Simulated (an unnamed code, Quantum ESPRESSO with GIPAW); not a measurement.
# GeH4: NMR parameters from first principles

The task is to compute NMR shifts of GeH4 site by site and to simulate its spectra.

Method: DFT, PBEsol, plane-wave PAW (pslibrary 1.0.0 recipes), scalar-relativistic, GIPAW; a patched development version of the program, in Quantum ESPRESSO with GIPAW 8.0dev (patched build).

## (1) Set-up

The structure is orthorhombic, space group P2_12_12_1 (No. 19). Conventional cell: a = 4.539 Å, b = 7.356 Å, c = 8.159 Å, α = 90.00°, β = 90.00°, γ = 90.00°. Ge has 4 H at 1.53 to 1.54 Å nearest. Nearest to H lie 1 Ge at 1.53 Å. Nearest to H lie 1 Ge at 1.54 Å. H has 1 Ge at 1.53 Å nearest. Nearest to H lie 1 Ge at 1.53 Å. Farther neighbours are not listed.

The cell is an entry of the Crystallography Open Database; it need not be the form that is stable at ambient conditions.

This structure had its atoms relaxed beforehand (DFT, PBEsol, plane-wave PAW (pslibrary 1.0.0 recipes), Quantum ESPRESSO with GIPAW), starting from the database entry, since shieldings follow bond lengths closely.

## (2) Ground state

First the ground state. The response equations take the occupied wavefunctions as exact, so conv_thr is set much tighter than for an energy. No empty states are asked for: the response is solved without them. The mesh has a spacing of 0.35 Å⁻¹ at most. The PAW files were made with ld1.x from the pslibrary 1.0.0 recipes, with GIPAW reconstruction switched on.

File run_scf.py:

```python
from ase import Atoms
from ase.calculators.espresso import Espresso, EspressoProfile

atoms = Atoms(
    ['Ge', 'Ge', 'Ge', 'Ge', 'H', 'H', 'H', 'H', 'H', 'H', 'H', 'H', 'H', 'H', 'H', 'H', 'H', 'H', 'H', 'H'],
    cell=[
        [4.53932000, 0.00000000, 0.00000000],
        [0.00000000, 7.35565000, 0.00000000],
        [0.00000000, 0.00000000, 8.15934000],
    ],
    scaled_positions=[
        [0.14977785, 0.50918818, 0.85612820],
        [0.64977785, 0.99081182, 0.14387180],
        [0.85022215, 0.00918818, 0.64387180],
        [0.35022215, 0.49081182, 0.35612820],
        [0.94616652, 0.44578644, 0.99495094],
        [0.44616652, 0.05421356, 0.00504906],
        [0.05383348, 0.94578644, 0.50504906],
        [0.55383348, 0.55421356, 0.49495094],
        [0.96506751, 0.54045434, 0.70096741],
        [0.46506751, 0.95954566, 0.29903259],
        [0.03493249, 0.04045434, 0.79903259],
        [0.53493249, 0.45954566, 0.20096741],
        [0.30153136, 0.68723878, 0.90581280],
        [0.80153136, 0.81276122, 0.09418720],
        [0.69846864, 0.18723878, 0.59418720],
        [0.19846864, 0.31276122, 0.40581280],
        [0.38303039, 0.36344227, 0.82171455],
        [0.88303039, 0.13655773, 0.17828545],
        [0.61696961, 0.86344227, 0.67828545],
        [0.11696961, 0.63655773, 0.32171455],
    ],
    pbc=True,
)
atoms.calc = Espresso(
    profile=EspressoProfile(command='mpirun -np 4 pw.x -nk 4', pseudo_dir='./'),
    pseudopotentials={
        'Ge': 'Ge.pbesol-dn-kjpaw_psl.1.0.0-gipaw.UPF',
        'H': 'H.pbesol-kjpaw_psl.1.0.0-gipaw.UPF',
    },
    input_data={
        'control': {'calculation': 'scf', 'prefix': 'x', 'outdir': './tmp/'},
        'system': {'ecutwfc': 55, 'ecutrho': 330, 'nbnd': 36},
        'electrons': {'conv_thr': 1.0e-10, 'mixing_beta': 0.7, 'electron_maxstep': 100},
    },
    kpts=(4, 3, 3),
    koffset=(1, 1, 1),
)
print('energy', atoms.get_potential_energy(), 'eV')
```

ASE writes espresso.pwi from it and starts pw.x, whose log goes to espresso.pwo.

On the command line:

```sh
python run_scf.py
```

Log:

```text
Warning: card &CELL ignored
Warning: card &FCP ignored
Warning: card &RISM ignored

     using ibrav=0 with symmetry is DISCOURAGED, use correct ibrav instead

     bravais-lattice index     =            0
     lattice parameter (alat)  =       8.5781  a.u.
     unit-cell volume          =    1838.4994 (a.u.)^3
     number of atoms/cell      =           20
     number of atomic types    =            2
     number of electrons       =        72.00
     number of Kohn-Sham states=           36
     kinetic-energy cutoff     =      55.0000  Ry
     charge density cutoff     =     330.0000  Ry
     scf convergence threshold =      1.0E-10
     mixing beta               =       0.7000
     number of iterations used =            8  plain     mixing
     Exchange-correlation= SLA-PW-PSX-PSC
                           (   1   4  10   8   0   0   0)
[...]
Ge               14.00    72.63000     Ge( 1.00)
     H                 1.00     1.00800     H ( 1.00)

      4 Sym. Ops. (no inversion) found ( 3 have fractional translation)
[...]
number of k points=     8
[...]
Dense  grid:   186053 G-vectors     FFT dimensions: (  50,  90,  90)

     Smooth grid:   101309 G-vectors     FFT dimensions: (  48,  72,  80)

     Initial potential from superposition of free atoms

     starting charge      71.9970, renormalised to      72.0000
     Starting wfcs are   52 randomized atomic wfcs

     Self-consistent Calculation

     iteration #  1     ecut=    55.00 Ry     beta= 0.70
     Davidson diagonalization with overlap
     ethr =  1.00E-02,  avg # of iterations =  2.0

     Threshold (ethr) on eigenvalues was too large:
     Diagonalizing with lowered threshold

     Davidson diagonalization with overlap
     ethr =  9.46E-04,  avg # of iterations =  1.0

     total energy              =   -1268.22486674 Ry
     estimated scf accuracy    <       0.70817509 Ry

     iteration #  2     ecut=    55.00 Ry     beta= 0.70
     Davidson diagonalization with overlap
     ethr =  9.84E-04,  avg # of iterations =  2.0

     total energy              =   -1268.25519510 Ry
     estimated scf accuracy    <       0.01880062 Ry

     iteration #  3     ecut=    55.00 Ry     beta= 0.70
[...]
total energy              =   -1268.25908499 Ry
     estimated scf accuracy    <       0.00079871 Ry

[...]
total energy              =   -1268.25941969 Ry
[...]
iteration # 11     ecut=    55.00 Ry     beta= 0.70
     Davidson diagonalization with overlap
     ethr =  2.35E-12,  avg # of iterations =  3.0

     total energy              =   -1268.25941969 Ry
     estimated scf accuracy    <          7.5E-10 Ry

     iteration # 12     ecut=    55.00 Ry     beta= 0.70
     Davidson diagonalization with overlap
     ethr =  1.05E-12,  avg # of iterations =  2.0

     End of self-consistent calculation
     [one-electron energies left out]

!    total energy              =   -1268.25941969 Ry
     total all-electron energy =    -16798.004047 Ry
     estimated scf accuracy    <          1.8E-12 Ry

     The total energy is the sum of the following terms:
     one-electron contribution =    -757.23262534 Ry
     hartree contribution      =     409.46588448 Ry
     xc contribution           =    -165.73602914 Ry
     ewald contribution        =    -298.55336625 Ry
     one-center paw contrib.   =    -456.20328344 Ry

     convergence has been achieved in  12 iterations
[...]
JOB DONE.
```

Wall time 33 s (4 MPI ranks of Arm Neoverse V2, shared host); peak memory 1.3 GiB; 2.2 min of CPU time.

It converged in 12 cycles to an estimated accuracy of 2e-12 Ry, on 8 irreducible k-points.

## (3) GIPAW: job nmr

A uniform field breaks periodicity, so gipaw.x applies it as a wave of small q and takes the limit. It solves for the first-order states, builds the induced current and gets the field at each nucleus by Biot–Savart; the PAW spheres add what the smooth waves miss near the nuclei. pawproj makes the reconstruction use the PAW data sets' own projectors.

File nmr.in:

```
&inputgipaw
  job = 'nmr'
  prefix = 'x'
  tmp_dir = './tmp/'
  restart_mode = 'from_scratch'
  verbosity = 'low'
  q_gipaw = 0.01
  spline_ps = .true.
  conv_threshold = 1.0d-11
  use_nmr_macroscopic_shape = .false.
  pawproj(1) = .true.
  pawproj(2) = .true.
/
```

On the command line:

```sh
mpirun -np 4 gipaw.x -in nmr.in > nmr.out
```

Log:

```text
[banner, memory and clock lines left out]
[a note of our patched build left out]

     Parallelizing q-star over 1 images

     IMPORTANT: XC functional enforced from input :
     Exchange-correlation= PBESOL
                           (   1   4  10   8   0   0   0)
     Any further DFT definition will be discarded
     Please, verify this is what you really want

[...]
projs nearly linearly dependent: l=0  n1,n2= 1, 2  s=  0.99970544
[...]
alpha_pv=     42.0656 eV

     spline_ps is .false., expect some extrapolation errors

     q-space interpolation up to    66.00 Rydberg

     GIPAW job: nmr
     NMR macroscopic correction: no
[...]
Computing the magnetic susceptibility     isolve=0    ethr=  0.1000E-10
     Starting from scratch
     k-point #    1 of     8      pool #  1    cpu time:       1.2
[...]
End of magnetic susceptibility calculation

     f-sum rule (1st term):
           -41.5468          0.0000          0.0000
             0.0000        -41.5573          0.0000
             0.0000          0.0000        -41.5561

     f-sum rule (2nd term):
             0.1130          0.0000          0.0000
             0.0000          0.1131          0.0000
             0.0000          0.0000          0.1126

     f-sum rule (should be   -41.4454):
           -41.4338          0.0000          0.0000
             0.0000        -41.4442          0.0000
             0.0000          0.0000        -41.4435

[... susceptibilities left out ...]
     Contributions to the NMR chemical shifts: -------------------------------

     Macroscopic shape contribution in ppm:                    0.00
             0.0000          0.0000          0.0000
             0.0000          0.0000          0.0000
             0.0000          0.0000          0.0000

     Core contribution in ppm:

     Atom  1  Ge  pos: (  0.149778  0.825104  1.538874)  core sigma:        2450.56
     Atom  2  Ge  pos: (  0.649778  1.605541  0.258607)  core sigma:        2450.56
     Atom  3  Ge  pos: (  0.850222  0.014889  1.157347)  core sigma:        2450.56
     Atom  4  Ge  pos: (  0.350222  0.795326  0.640134)  core sigma:        2450.56
     Atom  5  H   pos: (  0.946167  0.722366  1.788405)  core sigma:           0.00
     Atom  6  H   pos: (  0.446167  0.087849  0.009076)  core sigma:           0.00
     Atom  7  H   pos: (  0.053833  1.532581  0.907816)  core sigma:           0.00
     Atom  8  H   pos: (  0.553833  0.898064  0.889665)  core sigma:           0.00
     Atom  9  H   pos: (  0.965068  0.875768  1.259975)  core sigma:           0.00
     Atom 10  H   pos: (  0.465068  1.554877  0.537505)  core sigma:           0.00
     Atom 11  H   pos: (  0.034932  0.065553  1.436246)  core sigma:           0.00
     Atom 12  H   pos: (  0.534932  0.744662  0.361235)  core sigma:           0.00
     Atom 13  H   pos: (  0.301531  1.113622  1.628181)  core sigma:           0.00
     Atom 14  H   pos: (  0.801531  1.317023  0.169300)  core sigma:           0.00
[...]
Atom 19  H   pos: (  0.616970  1.399148  1.219205)  core sigma:           0.00
     Atom 20  H   pos: (  0.116970  1.031497  0.578276)  core sigma:           0.00

     Bare contribution in ppm:

     Atom  1  Ge  pos: (  0.149778  0.825104  1.538874)  bare sigma:          42.65
[...]
Atom  2  Ge  pos: (  0.649778  1.605541  0.258607)  bare sigma:          42.65
[...]
Atom  3  Ge  pos: (  0.850222  0.014889  1.157347)  bare sigma:          42.65
[...]
Atom  4  Ge  pos: (  0.350222  0.795326  0.640134)  bare sigma:          42.65
[...]
Atom  5  H   pos: (  0.946167  0.722366  1.788405)  bare sigma:          20.09
[...]
Atom  6  H   pos: (  0.446167  0.087849  0.009076)  bare sigma:          20.09
[...]
Atom  7  H   pos: (  0.053833  1.532581  0.907816)  bare sigma:          20.09
[...]
Atom  8  H   pos: (  0.553833  0.898064  0.889665)  bare sigma:          20.09
[...]
Atom  9  H   pos: (  0.965068  0.875768  1.259975)  bare sigma:          20.17
[...]
Atom 10  H   pos: (  0.465068  1.554877  0.537505)  bare sigma:          20.17
[...]
Atom 11  H   pos: (  0.034932  0.065553  1.436246)  bare sigma:          20.17
[...]
Atom 12  H   pos: (  0.534932  0.744662  0.361235)  bare sigma:          20.17
[...]
Atom 13  H   pos: (  0.301531  1.113622  1.628181)  bare sigma:          20.15
[...]
Atom 14  H   pos: (  0.801531  1.317023  0.169300)  bare sigma:          20.15
[...]
Atom 19  H   pos: (  0.616970  1.399148  1.219205)  bare sigma:          20.05
[...]
Atom 20  H   pos: (  0.116970  1.031497  0.578276)  bare sigma:          20.05
[...]
Diamagnetic contribution in ppm:

     Atom  1  Ge  pos: (  0.149778  0.825104  1.538874)  dia sigma:         281.05
[...]
Atom  2  Ge  pos: (  0.649778  1.605541  0.258607)  dia sigma:         281.05
[...]
Atom  7  H   pos: (  0.053833  1.532581  0.907816)  para_oo sigma:           0.00
[...]
Atom  8  H   pos: (  0.553833  0.898064  0.889665)  para_oo sigma:           0.00
[...]
Atom  9  H   pos: (  0.965068  0.875768  1.259975)  para_oo sigma:           0.00
[...]
Atom 10  H   pos: (  0.465068  1.554877  0.537505)  para_oo sigma:           0.00
[...]
Atom 11  H   pos: (  0.034932  0.065553  1.436246)  para_oo sigma:           0.00
[...]
Atom 12  H   pos: (  0.534932  0.744662  0.361235)  para_oo sigma:           0.00
[...]
Atom 13  H   pos: (  0.301531  1.113622  1.628181)  para_oo sigma:           0.00
[...]
Atom 14  H   pos: (  0.801531  1.317023  0.169300)  para_oo sigma:           0.00
[...]
Atom 19  H   pos: (  0.616970  1.399148  1.219205)  para_oo sigma:           0.00
[...]
Atom 20  H   pos: (  0.116970  1.031497  0.578276)  para_oo sigma:           0.00
[...]
Paramagnetic US L_R Q_R contribution in ppm:

     Atom  1  Ge  pos: (  0.149778  0.825104  1.538874)  para_lq sigma:       -1238.52
[...]
Atom  2  Ge  pos: (  0.649778  1.605541  0.258607)  para_lq sigma:       -1238.52
[...]
Atom  3  Ge  pos: (  0.850222  0.014889  1.157347)  para_lq sigma:       -1238.52
[...]
Atom  4  Ge  pos: (  0.350222  0.795326  0.640134)  para_lq sigma:       -1238.52
[...]
Atom  5  H   pos: (  0.946167  0.722366  1.788405)  para_lq sigma:           0.00
[...]
Atom  6  H   pos: (  0.446167  0.087849  0.009076)  para_lq sigma:           0.00
[...]
Atom  7  H   pos: (  0.053833  1.532581  0.907816)  para_lq sigma:           0.00
[...]
Atom  8  H   pos: (  0.553833  0.898064  0.889665)  para_lq sigma:           0.00
[...]
Atom  9  H   pos: (  0.965068  0.875768  1.259975)  para_lq sigma:           0.00
[...]
Atom 10  H   pos: (  0.465068  1.554877  0.537505)  para_lq sigma:           0.00
[...]
Atom 11  H   pos: (  0.034932  0.065553  1.436246)  para_lq sigma:           0.00
[...]
Atom 12  H   pos: (  0.534932  0.744662  0.361235)  para_lq sigma:           0.00
[...]
Atom 13  H   pos: (  0.301531  1.113622  1.628181)  para_lq sigma:           0.00
[...]
Atom 14  H   pos: (  0.801531  1.317023  0.169300)  para_lq sigma:           0.00
[...]
Atom 19  H   pos: (  0.616970  1.399148  1.219205)  para_lq sigma:           0.00
[...]
Atom 20  H   pos: (  0.116970  1.031497  0.578276)  para_lq sigma:           0.00
[...]
Total NMR chemical shifts in ppm: ---------------------------------------
     (adopting the Simpson convention for anisotropy and asymmetry)-----------

     Atom  1  Ge  pos: (  0.149778  0.825104  1.538874)  Total sigma:        1546.13
          1546.8402          3.1024         -1.6572
             4.5869       1540.5088          4.9107
            -3.0577         -3.4706       1551.0376

     Ge      1    anisotropy:    -11.49    eta:    0.5813
[...]
Atom  2  Ge  pos: (  0.649778  1.605541  0.258607)  Total sigma:        1546.13
[... its tensor is left out ...]
     Atom  3  Ge  pos: (  0.850222  0.014889  1.157347)  Total sigma:        1546.13
[... its tensor is left out ...]
     Atom  4  Ge  pos: (  0.350222  0.795326  0.640134)  Total sigma:        1546.13
[... its tensor is left out ...]
     Atom  5  H   pos: (  0.946167  0.722366  1.788405)  Total sigma:          21.03
            21.4065          1.4705         -3.0363
             1.6305         18.7522         -1.6438
            -3.0527         -1.7881         22.9259

     H       5    anisotropy:      7.51    eta:    0.2107
[...]
Atom  6  H   pos: (  0.446167  0.087849  0.009076)  Total sigma:          21.03
[... its tensor is left out ...]
     Atom  7  H   pos: (  0.053833  1.532581  0.907816)  Total sigma:          21.03
[... its tensor is left out ...]
     Atom  8  H   pos: (  0.553833  0.898064  0.889665)  Total sigma:          21.03
[... its tensor is left out ...]
     Atom  9  H   pos: (  0.965068  0.875768  1.259975)  Total sigma:          21.12
            20.7162         -0.8806          3.2388
            -0.7532         18.8254         -0.8584
             2.9817         -0.7861         23.8084

     H       9    anisotropy:      7.20    eta:    0.1116
[...]
Atom 10  H   pos: (  0.465068  1.554877  0.537505)  Total sigma:          21.12
[... its tensor is left out ...]
     Atom 11  H   pos: (  0.034932  0.065553  1.436246)  Total sigma:          21.12
[... its tensor is left out ...]
     Atom 12  H   pos: (  0.534932  0.744662  0.361235)  Total sigma:          21.12
[... its tensor is left out ...]
     Atom 13  H   pos: (  0.301531  1.113622  1.628181)  Total sigma:          21.10
            19.9782          3.1367          1.5438
             3.0644         24.2930          1.8812
             1.1842          1.8863         19.0152

     H      13    anisotropy:      8.27    eta:    0.1170
[...]
Atom 14  H   pos: (  0.801531  1.317023  0.169300)  Total sigma:          21.10
[... its tensor is left out ...]
     Atom 15  H   pos: (  0.698469  0.303407  1.068040)  Total sigma:          21.10
[... its tensor is left out ...]
     Atom 16  H   pos: (  0.198469  0.506808  0.729441)  Total sigma:          21.10
[... its tensor is left out ...]
     Atom 17  H   pos: (  0.383030  0.588933  1.477016)  Total sigma:          20.99
            22.2526         -3.6195         -0.8025
            -3.5789         22.1428          1.0211
            -1.0382          1.1179         18.5890

     H      17    anisotropy:      7.60    eta:    0.0703
[...]
Atom 18  H   pos: (  0.883030  0.221282  0.320465)  Total sigma:          20.99
[... its tensor is left out ...]
     Atom 19  H   pos: (  0.616970  1.399148  1.219205)  Total sigma:          20.99
[... its tensor is left out ...]
     Atom 20  H   pos: (  0.116970  1.031497  0.578276)  Total sigma:          20.99
[... its tensor is left out ...]
```

Wall time 5.3 min (4 MPI ranks); peak memory 0.74 GiB; 21 min of CPU time.

The f-sum rule is met to 0.012 of 41.4 (0.03 %). Converged shieldings require that this miss be small, but a small miss does not prove them.

From the symmetric part of each tensor, with principal values σ11 ≤ σ22 ≤ σ33: σ_iso is their mean, the span is σ33 − σ11 and the skew 3(σ_iso − σ22)/span. (gipaw.x prints an anisotropy in another convention.)

```
site  atom no.  atoms in cell  σ_iso (ppm)  span (ppm)   skew
  Ge         1              4         1546          14  -0.35
H(1)         5              4        21.03        8.04   0.74
H(2)         9              4        21.12        7.47   0.86
H(3)        13              4        21.10        8.60   0.85
H(4)        17              4        20.99        7.78   0.91
```

The macroscopic shape term is switched off. For a spherical sample the valence susceptibility of this run would add about 5 ppm to every site, a rough estimate, since the susceptibility converges slowly and lacks part of the PAW terms. Differences within the crystal don't depend on it, but shieldings of different compounds can't be compared to better than a few ppm without it.

In this run the largest span is that of Ge (site symmetry 1), with principal values 1538, 1548 and 1552 ppm. On H(1) the most shielded direction lies along its short bond to Ge. On H(2) the most shielded direction lies along its short bond to Ge.

(Part 1 of 2 ends here.)

[Banner, clock, file and message-heading lines were taken out of the pw.x and gipaw.x logs.]

[Logs are printed without paths, hosts, clocks, repeated set-up lines and the standing remarks that a program may print on its own settings, such as how far it seeks lower states.]

[Hosts, paths, dates, database ids (printed as entryN), source tags and the programs' standing remarks are cut or masked in the printed files.]

[Where no reference line passes its bar on scatter, no shift is given, so a measured shift of this compound may stand uncompared.]
